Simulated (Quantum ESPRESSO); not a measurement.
# Bands by layer and vacuum level of bilayer H-MoS2, part 8 of 10

Aim: the bands that angle-resolved photoemission would see on bilayer H-MoS2, and the vacuum level.

What experiments report for this system:
- Band energy, shift of valence band maximum towards Fermi level from monolayer to bilayer: 0.15 eV (spatially resolved valence-band photoemission (XPEEM); APCVD-grown islands on graphite; 20 K; Difference between two island locations on HOPG, from angle-integrated spectra relative to Fermi level; measurement temperature not shown in the passage). “Inter-Layer Coupling Induced Valence Band Edge Shift in Mono- to Few-Layer MoS2”, 2017, pmc:5233980.
- Band energy, upper valence subband at Gamma (VB maximum), binding energy against Fermi level (approximate): 1.3 eV (ARPES; MBE-grown, nominal 1.4 ML, bilayer growth on graphene/Ir(111); 20 K; Mixed-thickness sample (1.4 ML total coverage); relative to the substrate-dependent Fermi level). “Narrow photoluminescence peak of epitaxial MoS2 on graphene/Ir(111)”, 2018, arxiv:1809.01886.
- Band energy, splitting of the two upper valence bands at Gamma (interlayer coupling of S pz): 720 meV (static ARPES, 80 eV photons; epitaxial bilayer on Ag(111); 70 K; Bilayer supported on metallic Ag(111), not freestanding). “Momentum-resolved linear dichroism in bilayer MoS2”, 2019, arxiv:1910.01848.

Quantum ESPRESSO 7.5; DFT, PBE, plane waves, ultrasoft GBRV pseudopotentials, scalar-relativistic.

So far. Step 2 (The crystal that the slab is cut from: self-consistent …): At this level the gap is 0.89 eV on the k-mesh of the self-consistent run, which can miss the band edges.

### 9. Bands by layer (continued)

A(k,E), total over k along the path and E. Zero: valence-band maximum.

Ten even steps from '_' (0.1 eV⁻¹) to '@' (9.6 eV⁻¹), each cell a mean:
```
..::--==----::::::--##@@@@@@%%++--::::......::::::------::..
......--======++**##**==--==++****++------==------::........
..::::::::::::----..__________..::--------::::......::::::..
::..____........________________________________________..::
____________________________________________________________
____________________________________________________________
..__________________............__________________________..
::::::__________..::..........::::________________..::::::::
____..::::::::----::....__......::--::....::------::..______
________..--==--::::::::::::::::::::--==++==----::__________
____..::::......__..--++**++--::..--==++--......::::..______
::::::..__::------==--::..::--==++--::..::::::::--====::::::
::..__..::..__..======++**++++==::--::..__________..::....::
--::::--::....--::--==------==--::....::::::..........------
::--==--------------..________::==::........::::::::::----::
--==------==++--..______________..--==--::::........::::----
--..____..--..______________________::----::::::::::::..::--
--::..::::......__________________......::::::::....____::--
..--++==--::::........______........::::......::::----==--..
::::....________....................__..::::......::--::::::
____________________..........______________..::::..________
____________________________________________________________
```
Columns: k along the path (Å⁻¹) from 0 to 3.14; rows upwards: E (eV) from -7.08 to 2.75.

A(k,E), top over k along the path and E. Zero: valence-band maximum.

Ten even steps from '_' (0.03 eV⁻¹) to '@' (3.08 eV⁻¹), each cell a mean:
```
::::==++==--::::::--##@@@@@@%%++----::......::------==--::::
......--++++++**####**==--==++##**++======++======--::......
..::--::::::------::__________..::--======--::::::::----::..
--::____........________________________________________::--
____________________________________________________________
____________________________________________________________
..__________________..........__________________________....
----::..________..::::......::::..______________....::------
____..----::--==--::..........::::--::....::--==--::....____
________::====--::::::::::::::::::::--==++++----::__________
____..::::..........--++##**==::..--++++--........::________
..::::..__::------==--::::::--==++==::..::::::::::----::::..
....__..::..__..==++++**##**++++----::..____________::......
::::::--::....------++==--==++==::....----::..........--::::
::--++==--------==--..______..--==--........::::::::::----::
--==------==++==::______________..====--::::......::::::----
--..____..--....____________________::----::::::::::::..::--
::....::::........________________......::::::::....____..::
..::++==--::::::......______....::::::::........::::--==::..
::::....________....................__..::::......::::::::::
____________________..........______________..::....________
____________________________________________________________
```
Columns: k along the path (Å⁻¹) from 0 to 3.14; rows upwards: E (eV) from -7.08 to 2.75.

A(k,E), middle over k along the path and E. Zero: valence-band maximum.

Ten even steps from '0' (0.03 eV⁻¹) to '9' (3.48 eV⁻¹), each cell a mean:
```
112222212379998532110011112211
111112335654345653222211110011
011111122100000122221100001110
100001110000000000000000000001
000000000000000000000000000000
000000000000000000000000000000
000000000122122100000000000000
110000001211111220000000011111
000111232110001122101123210000
000013432222122222234433300000
001231110124543223443111231000
222112222322112332122333344322
210121013334443322210000013222
333321132232123221122211112433
234322333200000132111122222342
344334431000000013322111111233
320013100000000000232111222223
421221100000000000012322211124
235432211000000011121122334532
321100001110001110012221233333
000000000001110000000122210000
000000000000000000000000000000
```
Columns: k along the path (Å⁻¹) from 0 to 3.14; rows upwards: E (eV) from -7.08 to 2.75.

Peaks of A(k,E) at the labelled points: for each region the eleven nearest the zero at most, each over 6 % of that point's highest, and the highest may be left out; weight and spread sum the levels within three half widths or 0.3 eV, so near peaks share levels. Peaks of the spectral function, the first 40 of 75 rows:

```tsv
point	weight on	E (eV)	A (1/eV)	weight near the peak	rms spread of levels (eV)
K	total	-5.12	4.814	2	0
K	total	-4.56	4.328	2	0.066
K	total	-4.04	4.944	2	0
K	total	-3.36	4.712	2	0
K	total	-2.6	4.523	2	0
K	total	-0.44	4.029	2	0.042
K	total	1.36	4.402	2	0
K	total	2.34	2.555	1	0
K	top	-5.12	1.259	0.511	0
K	top	-4.56	1.305	0.605	0.066
K	top	-4.04	1.617	0.665	0
K	top	-3.38	1.397	0.59	0
K	top	-2.6	1.303	0.573	0
K	top	-0.44	1.681	0.839	0.042
K	top	1.36	1.784	0.815	0
K	top	2.34	0.824	0.312	0
K	middle	-5.12	2.295	0.978	0
K	middle	-4.56	1.718	0.791	0.066
K	middle	-4.04	1.709	0.67	0
K	middle	-3.36	1.919	0.821	0
K	middle	-2.6	1.917	0.854	0
K	middle	-0.44	0.668	0.323	0.042
K	middle	1.36	0.834	0.371	0
K	middle	2.34	0.907	0.376	0
Γ	total	-6.42	2.321	1	0
Γ	total	-5.9	2.333	1	0
Γ	total	-3	9.52	5	0.077
Γ	total	-1.86	10	5	0.05
Γ	total	-0.68	2.472	1	0
Γ	total	0	2.377	1	0
Γ	total	2.44	11.1	8	0.125
Γ	total	2.6	10.56	8	0.125
Γ	top	-6.42	0.805	0.343	0
Γ	top	-5.9	0.923	0.4	0
Γ	top	-3	3.71	1.888	0.069
Γ	top	-1.86	3.512	1.758	0.05
Γ	top	-0.68	0.935	0.387	0
Γ	top	0	0.62	0.249	0
Γ	top	2.44	3.501	2.535	0.123
Γ	top	2.6	3.421	2.535	0.123
```

States with weight above 0.08 nearest the zero at K of the zone, within the window kept, -6.4 to 2.8 eV (levels that the program groups as degenerate share a row):

```tsv
E (eV)	weight, total	weight, top	weight, middle
-5.13	2.00	0.51	0.98
-4.63	1.00	0.31	0.38
-4.50	1.00	0.29	0.41
-4.05	2.00	0.67	0.67
-3.37	2.00	0.59	0.82
-2.60	2.00	0.57	0.85
-0.48	1.00	0.42	0.17
-0.39	1.00	0.42	0.15
1.35	2.00	0.81	0.37
2.33	1.00	0.31	0.38
```

States with weight above 0.08 nearest the zero at Γ of the zone, within the window kept, -6.4 to 2.8 eV (levels that the program groups as degenerate share a row):

```tsv
E (eV)	weight, total	weight, top	weight, middle
-2.82	1.00	0.28	0.43
-1.90	2.00	0.69	0.61
-1.87	2.00	0.70	0.60
-1.76	1.00	0.36	0.27
-0.69	1.00	0.39	0.23
0.00	1.00	0.25	0.50
2.40	2.00	0.56	0.88
2.41	2.00	0.67	0.66
2.61	2.00	0.71	0.58
2.69	2.00	0.59	0.81
```

States with weight above 0.08 nearest the zero at M of the zone, within the window kept, -6.4 to 2.8 eV (levels that the program groups as degenerate share a row):

```tsv
E (eV)	weight, total	weight, top	weight, middle
-2.45	1.00	0.28	0.45
-2.32	1.00	0.30	0.41
-1.40	1.00	0.28	0.44
-1.29	1.00	0.28	0.44
-1.12	1.00	0.36	0.27
-1.06	1.00	0.35	0.30
1.92	1.00	0.45	0.09
1.94	1.00	0.46	0.09
2.36	1.00	0.39	0.22
2.50	1.00	0.40	0.19
```

Measured cost of this study's runs, whether or not they are used above (Quantum ESPRESSO's pw.x, PBE, MoS2, 6 atoms, cutoff 544.2 eV), all on 4 MPI ranks of AMD EPYC 9R45 (Zen 5), shared host:

| run | k-mesh | wall time |
| --- | --- | --- |
| SCF | 12×12×1 | 18 s |
| bands at fixed density | – | 16 s |

Each time is that of one step. Some steps read the files of earlier runs, which need not all be listed here.

(Part 8 of 10 ends here.)

[Logs are printed without paths, hosts, clocks, repeated set-up lines and the standing remarks that a program may print on its own settings, such as how far it seeks lower states.]

[Hosts, paths, dates, database ids (printed as entryN), source tags and the programs' standing remarks are cut or masked in the printed files.]

[Maps of the electrostatic potential energy from the unnamed code leave out the sawtooth potential of an applied field or a dipole correction, so their vacuum need not be flat; work functions include it.]
